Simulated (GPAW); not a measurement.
# NiSn (P6_3/mmc): the Sn K absorption edge, part 2 of 3

What does one-electron theory with a core hole give for the Sn K edge of NiSn (P6_3/mmc)?

GPAW 26.7.0; X-ray absorption from dipole matrix elements to empty bands, plane-wave PAW revPBE.

So far. Step 2 (Ground state of the crystal): The mesh shows no gap, so the system is treated as a metal and the core electron is put at the Fermi level (neutral cell). Step 3 (Spectrum without a core hole, Sn atom 1): Main maxima below 30 eV (height): 14.8 eV (1.08). A K edge sees empty p states on the absorber.

### 5. Spectrum with XCH, Sn atom 1

The holes are 6.5 Å apart. In GPAW the data set carries the hole's charge, so charge=0 means a charged cell and charge=-1 a neutral one. The excited electron is kept in the cell, where it fills the lowest empty states and screens the hole. After the field has converged, empty bands are computed with the density fixed and the dipole matrix elements are summed.

Contents of xas.py:

```python
import numpy as np
from ase import Atoms
from ase.parallel import parprint, paropen
from gpaw import GPAW, PW, FermiDirac, Mixer, MixerDif, setup_paths
from gpaw.test import gen
setup_paths.insert(0, '.')
gen('Sn', name='fch1s', xcname='revPBE', corehole=(1, 0, 1), write_xml=True)
from gpaw.mpi import world
world.barrier()

atoms = Atoms('Sn6Ni6',
    cell=[[2.024, 3.50567083, -5.123],
     [2.024, -3.50567083, -5.123],
     [-4.048, 0, -5.123]],
    scaled_positions=[[0.08333333, 0.75, 0.41666667],
     [0.41666667, 0.08333333, 0.75],
     [0.75, 0.41666667, 0.08333333],
     [0.25, 0.58333333, 0.91666667],
     [0.58333333, 0.91666667, 0.25],
     [0.91666667, 0.25, 0.58333333],
     [0.83333333, 0.83333333, 0.83333333],
     [0.16666667, 0.16666667, 0.16666667],
     [0.5, 0.5, 0.5],
     [0, 0, 0],
     [0.33333333, 0.33333333, 0.33333333],
     [0.66666667, 0.66666667, 0.66666667]],
    magmoms=[0.0, 0.0, 0.0, 0.0, 0.0, 0.0, 2.0, 2.0, 2.0, 2.0, 2.0, 2.0],
    pbc=True)
atoms.calc = calc = GPAW(legacy_gpaw=True, mode=PW(430), xc='revPBE', setups={0: 'fch1s'},
    kpts={'size': (5, 5, 5), 'gamma': True}, occupations=FermiDirac(0.1),
    charge=-1, mixer=MixerDif(0.05, 8, 50), maxiter=150,
    convergence={'density': 0.0001}, txt='scf.txt')
energy = atoms.get_potential_energy() + calc.get_reference_energy()
ef = calc.get_fermi_level()
out = dict(energy=energy, fermi=ef, forces=atoms.get_forces().tolist(), magmoms=atoms.get_magnetic_moments().tolist())
parprint(f'all-electron energy {energy:.4f} eV, Fermi level {ef:.4f} eV')
ev = np.array([[calc.get_eigenvalues(k, s) for k in range(len(calc.get_ibz_k_points()))] for s in range(calc.get_number_of_spins())])
out['homo'], out['lumo'], out['counts'] = ev[ev < ef].max(), ev[ev > ef].min(), sorted(set((ev < ef).sum((0, 2)).tolist()))
out['filled'] = (ev[:, 0] < ef).sum(1).tolist()

from ase.units import Ha
from gpaw.xas import dipole_matrix_elements
nb = int(calc.get_number_of_electrons() / 2) + 162
top, nb = nb, nb + 8 + nb // 12
nscf = calc.fixed_density(kpts={'size': (5, 5, 5), 'gamma': True}, nbands=nb,
    convergence={'bands': top, 'eigenstates': 1e-5}, maxiter=60, txt='nscf.txt')
cell = atoms.cell.array
ops = [cell.T @ U.T @ np.linalg.inv(cell.T) for U in nscf.wfs.kd.symmetry.op_scc]
E = np.arange(-6, 34, 0.1)
fwhm = np.interp(E, [4, 25], [8.49, 8.49])
Y, X, zero, highest = 0, 0, 1e9, 1e9
for spin in range(nscf.get_number_of_spins()):
    wfs = nscf.wfs
    A = dipole_matrix_elements(wfs.setups[0])
    eps = np.zeros((wfs.kd.nibzkpts, nb))
    d = np.zeros((3, A.shape[1], wfs.kd.nibzkpts, nb), complex)
    for kpt in wfs.kpt_u:
        if kpt.s == spin and 0 in kpt.P_ani:
            eps[kpt.k] = kpt.eps_n * Ha
            d[:, :, kpt.k] = (kpt.weight * wfs.nspins / 2) ** 0.5 * np.inner(A, kpt.P_ani[0])
    world.sum(eps)
    world.sum(d)
    T = np.einsum('amkn,bmkn->abkn', d, d.conj()).real
    T = sum(np.einsum('ai,ijkn,bj->abkn', R, T, R) for R in ops) / len(ops)
    empty = eps > ef
    zero, highest = min(zero, eps[empty].min()), min(highest, eps[:, top - 1].min())
    lines = [(eps, T, empty)] if spin == 0 else lines + [(eps, T, empty)]
for eps, T, empty in lines:
    f = np.einsum('aakn->akn', T).reshape(3, -1)
    x = eps.ravel() - zero
    w = np.interp(x, E, fwhm) / 2.35482
    g = np.exp(-0.5 * ((E[:, None] - x) / w) ** 2) / (w * (2 * np.pi) ** 0.5)
    Y = Y + (f * empty.ravel()) @ g.T
    X = X + (f * ~empty.ravel()) @ g.T
out.update(E=E.round(2).tolist(), xas=Y.tolist(), xes=X.tolist(), zero=zero, valid=highest - zero, nk=len(eps), nb=nb)
for i in range(0, len(E), 10):
    parprint(f'{E[i]:7.2f}', *(f'{v:10.3e}' for v in Y[:, i]))
import json
with paropen('out.json', 'w') as f:
    json.dump(out, f)
```

The run is started by

```
> OMP_NUM_THREADS=1 mpirun -n 4 gpaw python xas.py
```

Numbers of over 12 decimals in the logs are rounded to 6 here.

The log of the run:

```text
Input parameters:
  charge: -1
  convergence: {density: 0.0001}
  kpts: {gamma: True,
         size: (5, 5, 5)}
  maxiter: 150
  mixer: {backend: pulay,
          beta: 0.05,
          method: difference,
          nmaxold: 8,
          weight: 50}
  mode: {ecut: 430.0,
         name: pw}
  occupations: {fixmagmom: False,
                name: fermi-dirac,
                width: 0.1}
  setups: {0: fch1s}
  xc: revPBE

Initialize ...

[... PAW data sets ...]

Reference energy: -1227033.616580  # eV

Spin-polarized calculation.
Initial magnetic moment: 12.000000

[... convergence settings ...]
Symmetries present (total): 1
  [... symmetry matrices ...]

125 k-points: 5 x 5 x 5 Monkhorst-Pack grid
63 k-points in the irreducible part of the Brillouin zone
       k-points in crystal coordinates                weights
   0:     0.00000000    0.00000000    0.00000000          1/125
   1:     0.00000000    0.00000000    0.20000000          2/125
   2:     0.00000000    0.00000000    0.40000000          2/125
   3:     0.00000000    0.20000000   -0.40000000          2/125
   4:     0.00000000    0.20000000   -0.20000000          2/125
   5:     0.00000000    0.20000000    0.00000000          2/125
   6:     0.00000000    0.20000000    0.20000000          2/125
   7:     0.00000000    0.20000000    0.40000000          2/125
   8:     0.00000000    0.40000000   -0.40000000          2/125
   9:     0.00000000    0.40000000   -0.20000000          2/125
          ...
  62:     0.40000000    0.40000000    0.40000000          2/125

Wave functions: Plane wave expansion
  Cutoff energy: 430.000 eV
  Number of coefficients (min, max): 4367, 4446
  Pulay-stress correction: 0.000000 eV/Ang^3 (de/decut=0.000000)
  Using FFTW library
  Wavefunction extrapolation:
    Improved wavefunction reuse through dual PAW basis

Occupation numbers: Fermi-Dirac:
  width: 0.1000  # eV

Eigensolver
   Davidson(niter=2)

Densities:
  Coarse grid: 32*32*32 grid
  Fine grid: 64*64*64 grid
  Total Charge: 0.000000

Density mixing:
  Method: difference
  Backend: pulay
  Linear mixing parameter: 0.05
  old densities: 8
  Width of damping distribution: 1.1
  Damping of long wavelength oscillations: 50

[... Hamiltonian set-up ...]
Number of atoms: 12
Number of atomic orbitals: 126
Number of bands in calculation: 120
Number of valence electrons: 181
Bands to converge: occupied

... initialized

Initializing position-dependent things.

Density initialized from atomic densities
Creating initial wave functions:
  120 bands from LCAO basis set

              Ni

              Ni

              Ni
         Sn        Sn

            Sn
              Nin

        Sn        Sn
              Ni

              Ni

Atomic positions and initial magnetic moments

Positions:
   0 Sn    -0.000000   -2.337114   -6.403750    ( 0.0000,  0.0000,  0.0000)
   1 Sn    -2.024000    1.168557   -6.403750    ( 0.0000,  0.0000,  0.0000)
   2 Sn     2.024000    1.168557   -6.403750    ( 0.0000,  0.0000,  0.0000)
   3 Sn    -2.024000   -1.168557   -8.965250    ( 0.0000,  0.0000,  0.0000)
   4 Sn     2.024000   -1.168557   -8.965250    ( 0.0000,  0.0000,  0.0000)
   5 Sn     0.000000    2.337114   -8.965250    ( 0.0000,  0.0000,  0.0000)
   6 Ni    -0.000000   -0.000000  -12.807500    ( 0.0000,  0.0000,  2.0000)
   7 Ni     0.000000    0.000000   -2.561500    ( 0.0000,  0.0000,  2.0000)
   8 Ni     0.000000    0.000000   -7.684500    ( 0.0000,  0.0000,  2.0000)
   9 Ni     0.000000    0.000000    0.000000    ( 0.0000,  0.0000,  2.0000)
  10 Ni    -0.000000    0.000000   -5.123000    ( 0.0000,  0.0000,  2.0000)
  11 Ni     0.000000   -0.000000  -10.246000    ( 0.0000,  0.0000,  2.0000)

Unit cell:
           periodic     x           y           z      points  spacing
  1. axis:    yes    2.024000    3.505671   -5.123000    32     0.1765
[...]
Dipole moment: (-0.206042, -0.460998, 0.588795) |e|*Ang

Total magnetic moment: (0.000000, 0.000000, -0.009713)
Local magnetic moments:
   0 Sn ( 0.000000,  0.000000, -0.008743)
   1 Sn ( 0.000000,  0.000000,  0.000003)
   2 Sn ( 0.000000,  0.000000,  0.000003)
   3 Sn ( 0.000000,  0.000000,  0.000138)
   4 Sn ( 0.000000,  0.000000,  0.000138)
   5 Sn ( 0.000000,  0.000000,  0.000138)
   6 Ni ( 0.000000,  0.000000, -0.000066)
   7 Ni ( 0.000000,  0.000000, -0.000066)
   8 Ni ( 0.000000,  0.000000, -0.000066)
   9 Ni ( 0.000000,  0.000000, -0.000066)
  10 Ni ( 0.000000,  0.000000, -0.000066)
  11 Ni ( 0.000000,  0.000000, -0.000066)

Energy contributions relative to reference atoms: (reference = -1227033.616580)

Kinetic:        +75.049239
Potential:      -61.629048
External:        +0.000000
XC:            -141.912845
Entropy (-ST):   -0.215448
Local:           +1.064475
SIC:             +0.000000
--------------------------
Free energy:   -127.643628
Extrapolated:  -127.535904

Spin contamination: 0.005019 electrons
Showing only first 2 kpts
                      Up                     Down
 Kpt  Band  Eigenvalues  Occupancy  Eigenvalues  Occupancy
  0    88      7.28300    0.99876      7.27992    0.99880
  0    89      7.33193    0.99799      7.33046    0.99802
  0    90      7.34782    0.99764      7.34708    0.99766
  0    91      7.34782    0.99764      7.34708    0.99766

  1    88      7.30941    0.99839      7.30633    0.99844
  1    89      7.42363    0.99498      7.42292    0.99501
  1    90      7.89498    0.63998      7.89262    0.64540
  1    91      8.09139    0.19960      8.08833    0.20454

Fermi level: 7.95251

No gap
No difference between direct/indirect transitions

Forces in eV/Ang:
  0 Sn   -0.00002   -0.00001    0.00000
  1 Sn   -0.00000    0.00005   -0.00450
  2 Sn    0.00004   -0.00002    0.00450
  3 Sn   -0.00004    0.05432    0.00000
  4 Sn    0.04703   -0.02720   -0.00000
  5 Sn   -0.04699   -0.02713    0.00000
  6 Ni    0.10633    0.08725    0.07488
  7 Ni   -0.12873    0.04846    0.07505
  8 Ni    0.02239   -0.13570    0.07497
  9 Ni   -0.10633    0.08725   -0.07497
 10 Ni   -0.02240   -0.13571   -0.07506
 11 Ni    0.12873    0.04845   -0.07488
Scalar-relativistic atomic revPBE calculation for Sn (Tin, Z=50)
Core hole in 1s state (1s occupation: 1.0)
750 radial gridpoints.
|------------------------------------------------|
|------------------------------------------------|
[... the atom generator's iteration count ...]

Energy contributions:
-------------------------
Kinetic:    +5281.904497
XC:          -148.171366
Potential: -10231.464519
-------------------------
Total:      -5097.731388

state      eigenvalue         ekin         rmax
-----------------------------------------------
1s^1.0 : -1089.556974  1371.039190        0.019
2s^2.0 :  -167.531632   290.787961        0.105
2p^6.0 :  -152.181906   277.686976        0.083
3s^2.0 :   -33.125798    83.737906        0.302
3p^6.0 :   -27.849124    78.243183        0.294
3d^10.0:   -19.318950    71.614592        0.244
4s^2.0 :    -5.701580    22.763521        0.728
4p^6.0 :    -4.049481    19.577003        0.763
4d^10.0:    -1.552414    13.579964        0.846
5s^2.0 :    -0.747548     3.435351        1.890
5p^2.0 :    -0.439441     2.213650        2.257
-----------------------------------------------
(units: Bohr and Hartree)

Generating PAW setup
Kinetic energy of the core from tauc = 5267.827700694741
Cutoffs:
rc(s)=2.270
rc(p)=2.400
rc(d)=2.240
rc(vbar)=2.250
rc(comp)=2.260
rc(nct)=2.400

Kinetic energy of the core states: 5134.806860
Charge: 1.0
Core electrons: 35.0
Valence electrons: 14.0
Pseudo-core charge: 0.217196
Shape function alpha=1.958
Pseudo-electron charge 6.314343
state    eigenvalue         norm
--------------------------------
5s(2) :    -0.747548     1.217605
*s    :     0.252452
5p(2) :    -0.439441     1.046397
*p    :     0.560559
4d(10):    -1.552414     0.156914
*d    :    -0.552414
--------------------------------

Diagonalizing with gridspacing h=0.050

state   all-electron     PAW
-------------------------------
5s:      -0.747548    -0.748280
5p:      -0.439441    -0.440748
4d:      -1.552414    -1.553150
*f:                   -0.029655
-------------------------------
all-electron energy -1227161.1525 eV, Fermi level 7.9525 eV
  -6.00  1.753e-09  1.753e-09  2.215e-09
  -5.00  3.044e-09  3.044e-09  3.851e-09
  -4.00  4.956e-09  4.956e-09  6.275e-09
  -3.00  7.578e-09  7.578e-09  9.591e-09
  -2.00  1.091e-08  1.091e-08  1.377e-08
  -1.00  1.482e-08  1.482e-08  1.860e-08
  -0.00  1.906e-08  1.906e-08  2.369e-08
[...]
31.00  2.835e-08  2.835e-08  2.431e-08
  32.00  2.838e-08  2.838e-08  2.529e-08
  33.00  2.836e-08  2.836e-08  2.654e-08
[key lines of the parts left out:]
Converged after 17 iterations.
```

The job ended after 23 min (4 MPI ranks of Arm Neoverse V2, shared host; peak memory 1.7 GiB).

The Sn K spectrum, Sn atom 1, excited-electron core hole (neutral cell) (energy from the lowest empty level; intensity scaled to a mean of 1 over the first 20 eV; polarised curves are means over the symmetry-equivalent atoms):

| E (eV) | isotropic | ε ⊥ c | ε ∥ c |
| --- | --- | --- | --- |
| -2.0 | 0.36 | 0.33 | 0.42 |
| -1.5 | 0.42 | 0.39 | 0.49 |
| -1.0 | 0.49 | 0.45 | 0.56 |
| -0.5 | 0.55 | 0.51 | 0.64 |
| 0.0 | 0.62 | 0.58 | 0.72 |
| 0.5 | 0.69 | 0.64 | 0.79 |
| 1.0 | 0.76 | 0.71 | 0.86 |
| 1.5 | 0.82 | 0.77 | 0.93 |
| 2.0 | 0.88 | 0.82 | 0.98 |
| 2.5 | 0.93 | 0.88 | 1.03 |
| 3.0 | 0.97 | 0.92 | 1.06 |
| 3.5 | 1.01 | 0.97 | 1.09 |
| 4.0 | 1.04 | 1.00 | 1.10 |
| 4.5 | 1.06 | 1.03 | 1.11 |
| 5.0 | 1.07 | 1.05 | 1.10 |
| 5.5 | 1.08 | 1.07 | 1.08 |
| 6.0 | 1.08 | 1.09 | 1.06 |
| 6.5 | 1.08 | 1.10 | 1.04 |
| 7.0 | 1.07 | 1.10 | 1.01 |
| 7.5 | 1.07 | 1.11 | 0.99 |
| 8.0 | 1.06 | 1.11 | 0.97 |
| 8.5 | 1.06 | 1.11 | 0.94 |
| 9.0 | 1.05 | 1.11 | 0.93 |
| 9.5 | 1.05 | 1.11 | 0.92 |
| 10.0 | 1.05 | 1.11 | 0.91 |
| 10.5 | 1.04 | 1.11 | 0.92 |
| 11.0 | 1.04 | 1.11 | 0.92 |
| 11.5 | 1.05 | 1.10 | 0.93 |
| 12.0 | 1.05 | 1.10 | 0.94 |
| 12.5 | 1.05 | 1.09 | 0.96 |
| 13.0 | 1.05 | 1.08 | 0.98 |
| 13.5 | 1.05 | 1.07 | 0.99 |
| 14.0 | 1.04 | 1.06 | 1.01 |
| 14.5 | 1.04 | 1.05 | 1.02 |
| 15.0 | 1.03 | 1.03 | 1.04 |
| 15.5 | 1.03 | 1.02 | 1.05 |
| 16.0 | 1.02 | 1.00 | 1.05 |
| 16.5 | 1.01 | 0.98 | 1.06 |
| 17.0 | 0.99 | 0.96 | 1.06 |
| 17.5 | 0.98 | 0.94 | 1.06 |
| 18.0 | 0.97 | 0.93 | 1.05 |
| 18.5 | 0.96 | 0.91 | 1.05 |
| 19.0 | 0.95 | 0.90 | 1.04 |
| 19.5 | 0.94 | 0.89 | 1.03 |
| 20.0 | 0.93 | 0.88 | 1.02 |
| 20.5 | 0.92 | 0.87 | 1.01 |
| 21.0 | 0.91 | 0.86 | 0.99 |
| 21.5 | 0.90 | 0.86 | 0.98 |
| 22.0 | 0.89 | 0.85 | 0.96 |
| 22.5 | 0.88 | 0.85 | 0.94 |
| 23.0 | 0.87 | 0.85 | 0.92 |
| 23.5 | 0.86 | 0.85 | 0.89 |
| 24.0 | 0.85 | 0.85 | 0.87 |
| 24.5 | 0.85 | 0.85 | 0.84 |
| 25.0 | 0.84 | 0.85 | 0.82 |
| 25.5 | 0.83 | 0.85 | 0.80 |
| 26.0 | 0.82 | 0.85 | 0.78 |
| 26.5 | 0.82 | 0.85 | 0.76 |
| 27.0 | 0.81 | 0.85 | 0.74 |
| 27.5 | 0.81 | 0.85 | 0.73 |
| 28.0 | 0.81 | 0.85 | 0.72 |
| 28.5 | 0.81 | 0.85 | 0.71 |
| 29.0 | 0.81 | 0.85 | 0.71 |
| 29.5 | 0.81 | 0.85 | 0.71 |
| 30.0 | 0.81 | 0.86 | 0.72 |
| 30.5 | 0.81 | 0.86 | 0.72 |
| 31.0 | 0.82 | 0.86 | 0.74 |
| 31.5 | 0.82 | 0.86 | 0.75 |
| 32.0 | 0.83 | 0.86 | 0.77 |

Main maxima below 30 eV (height): 6.0 eV (1.08). 

### 6. Cell without a hole, the energy reference

The cell and mesh change for the next run, so it gets a reference energy of its own.

Contents of scf.py:

```python
import numpy as np
from ase import Atoms
from ase.parallel import parprint, paropen
from gpaw import GPAW, PW, FermiDirac, Mixer, MixerDif, setup_paths
from gpaw.test import gen
setup_paths.insert(0, '.')
gen('Sn', name='nch1s', xcname='revPBE', corehole=(1, 0, 0), write_xml=True)
from gpaw.mpi import world
world.barrier()

atoms = Atoms('Sn2Ni2',
    cell=[[2.024, -3.50567083, 0],
     [-2.024, -3.50567083, 0],
     [0, 0, -5.123]],
    scaled_positions=[[0.33333333, 0.33333333, 0.25],
     [0.66666667, 0.66666667, 0.75],
     [0, 0, 0.5],
     [0, 0, 0]],
    magmoms=[0.0, 0.0, 2.0, 2.0],
    pbc=True)
atoms.calc = calc = GPAW(legacy_gpaw=True, mode=PW(430), xc='revPBE', setups={0: 'nch1s'},
    kpts={'size': (7, 7, 5), 'gamma': True}, occupations=FermiDirac(0.1),
    charge=0, mixer=MixerDif(0.05, 8, 50), maxiter=150,
    convergence={'density': 0.0001}, txt='scf.txt')
energy = atoms.get_potential_energy() + calc.get_reference_energy()
ef = calc.get_fermi_level()
out = dict(energy=energy, fermi=ef, forces=atoms.get_forces().tolist(), magmoms=atoms.get_magnetic_moments().tolist())
parprint(f'all-electron energy {energy:.4f} eV, Fermi level {ef:.4f} eV')
ev = np.array([[calc.get_eigenvalues(k, s) for k in range(len(calc.get_ibz_k_points()))] for s in range(calc.get_number_of_spins())])
out['homo'], out['lumo'], out['counts'] = ev[ev < ef].max(), ev[ev > ef].min(), sorted(set((ev < ef).sum((0, 2)).tolist()))
out['filled'] = (ev[:, 0] < ef).sum(1).tolist()
import json
with paropen('out.json', 'w') as f:
    json.dump(out, f)
```

The run is started by

```
> OMP_NUM_THREADS=1 mpirun -n 4 gpaw python scf.py
```

The log of the run:

```text
Input parameters:
  convergence: {density: 0.0001}
  kpts: {gamma: True,
         size: (7, 7, 5)}
  maxiter: 150
  mixer: {backend: pulay,
          beta: 0.05,
          method: difference,
          nmaxold: 8,
          weight: 50}
  mode: {ecut: 430.0,
         name: pw}
  occupations: {fixmagmom: False,
                name: fermi-dirac,
                width: 0.1}
  setups: {0: nch1s}
  xc: revPBE

[...]
*s    :     0.615259
5p(2) :    -0.133850     1.022673
*p    :     0.866150
4d(10):    -0.949097     0.211733
*d    :     0.050903
--------------------------------

Diagonalizing with gridspacing h=0.050

state   all-electron     PAW
-------------------------------
5s:      -0.384741    -0.385255
5p:      -0.133850    -0.134461
4d:      -0.949097    -0.950003
*f:                    0.061506
-------------------------------
all-electron energy -418800.1992 eV, Fermi level 7.8114 eV
[key lines of the parts left out:]
Converged after 14 iterations.
Dipole moment: (0.000000, -0.000000, -0.000000) |e|*Ang
Free energy:    -22.115618
Fermi level: 7.81135
```

It took 34 s on 4 MPI ranks; peak memory 0.29 GiB.

(Part 2 of 3 ends here.)

[Banner, clock and machine lines of the logs are left out without a mark of their own.]

[Logs are printed without paths, hosts, clocks, repeated set-up lines and the standing remarks that a program may print on its own settings, such as how far it seeks lower states.]

[Hosts, paths, dates, database ids (printed as entryN), source tags and the programs' standing remarks are cut or masked in the printed files.]

[Lists of maxima count a maximum above −3 eV only where it reaches 4 % of the highest in the window and stands out from its surroundings by 2 % of it (1.5 % where it reaches 55 %); shoulders and weaker maxima are passed over, and of the rest the first, up to two pre-edge ones and the few strongest are named.]
